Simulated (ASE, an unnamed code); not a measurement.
**What do other settings change for Cs2CuF6(110) slab (72 atoms)?**

The cell holds 72 atoms: 16 Cs, 8 Cu and 48 F. Cell: a = 8.873 Å, b = 12.548 Å, c = 25.908 Å, α = 90.0°, β = 90.0°, γ = 90.0°. It derives from Cs2CuF6 (Fm-3m, COD entry). Fm-3m (COD entry) Cs2CuF6 (cell 8.873, 8.873, 8.873, 90, 90, 90), (110) slab of 2 repeat layers, 1 x 1 surface cells, 14 Å of vacuum; not relaxed, displaced by a Gaussian of 0.02 Å. Vacuum lies along c.

Geometry: as built.

Reference run: Kohn-Sham DFT, PBE, PAW (set soft_2), plane waves (unnamed code), cutoff 420 eV, k-mesh 2×1×1, fermi-dirac smearing of 0.05 eV.

* r.m.s. force component: 0.9698 eV/Å
* spacing of highest filled and lowest empty level: 0.0356 eV
* SCF cycles: 35
* time: 41 s on 8 threads of AMD EPYC 9R45, shared host

**Question.** The same geometry is run again with each of these changes. How far do the results move, and how long does each run take?
- k-mesh 3×2×1
- support functions medium
- Γ point alone
- functional RPBE
- cutoff 200 eV
- support functions low
- functional BLYP
- accuracy high

Differences are against the plane-wave reference (Kohn-Sham DFT, PBE, PAW (set soft_2), plane waves), whose r.m.s. force component is 0.970 eV/Å. Energies are set beside the reference only for runs with its functional, potentials and electron count. Times are for 8 threads of AMD EPYC 9R45, shared host. The reference's time includes the DOS, ELF and grids, which some other runs skip.

```tsv
run	Δ force, r.m.s. (meV/Å)	share of r.m.s. force (%)	Δ energy (meV/atom)	cycles	time	host memory (GiB)
reference	-	-	-	35	41 s	9.9
k-mesh 3×2×1	3.27	0.337	0.114	35	1.8 min	11
support functions medium	1.76	0.182	-6.20	82	4.8 min	6.5
Γ point alone	3.10	0.319	-0.142	30	18 s	3.5
functional RPBE	154	15.9	-	31	33 s	9.8
cutoff 200 eV	1271	131	9304	51	20 s	3.6
support functions low	1.77	0.183	-6.21	71	3.7 min	5.7
functional BLYP	112	11.5	-	37	41 s	9.8
accuracy high	0.023	0.0024	0	34	33 s	10
```

Among the changes of functional, dispersion, potentials or spin set against this reference, functional RPBE moves the forces most, by 154 meV/Å r.m.s. (16 %). Among numerical settings the force difference runs from 0.023 meV/Å (accuracy high) to 1271 meV/Å (cutoff 200 eV). At 72 atoms the fastest of the runs at a preset level, support functions low, takes roughly 5.4 times the time of plane waves (whose run also made extra analyses, so the like-for-like ratio is larger), in 71 SCF cycles against 35. Differences between support functions and plane waves include what basis error the plane-wave run still has. The main run has no spin polarisation, so moments on Cu can't form in it, and no Hubbard term.

[Logs are printed without paths, hosts, clocks, repeated set-up lines and the standing remarks that a program may print on its own settings, such as how far it seeks lower states.]

[Hosts, paths, dates, database ids (printed as entryN), source tags and the programs' standing remarks are cut or masked in the printed files.]
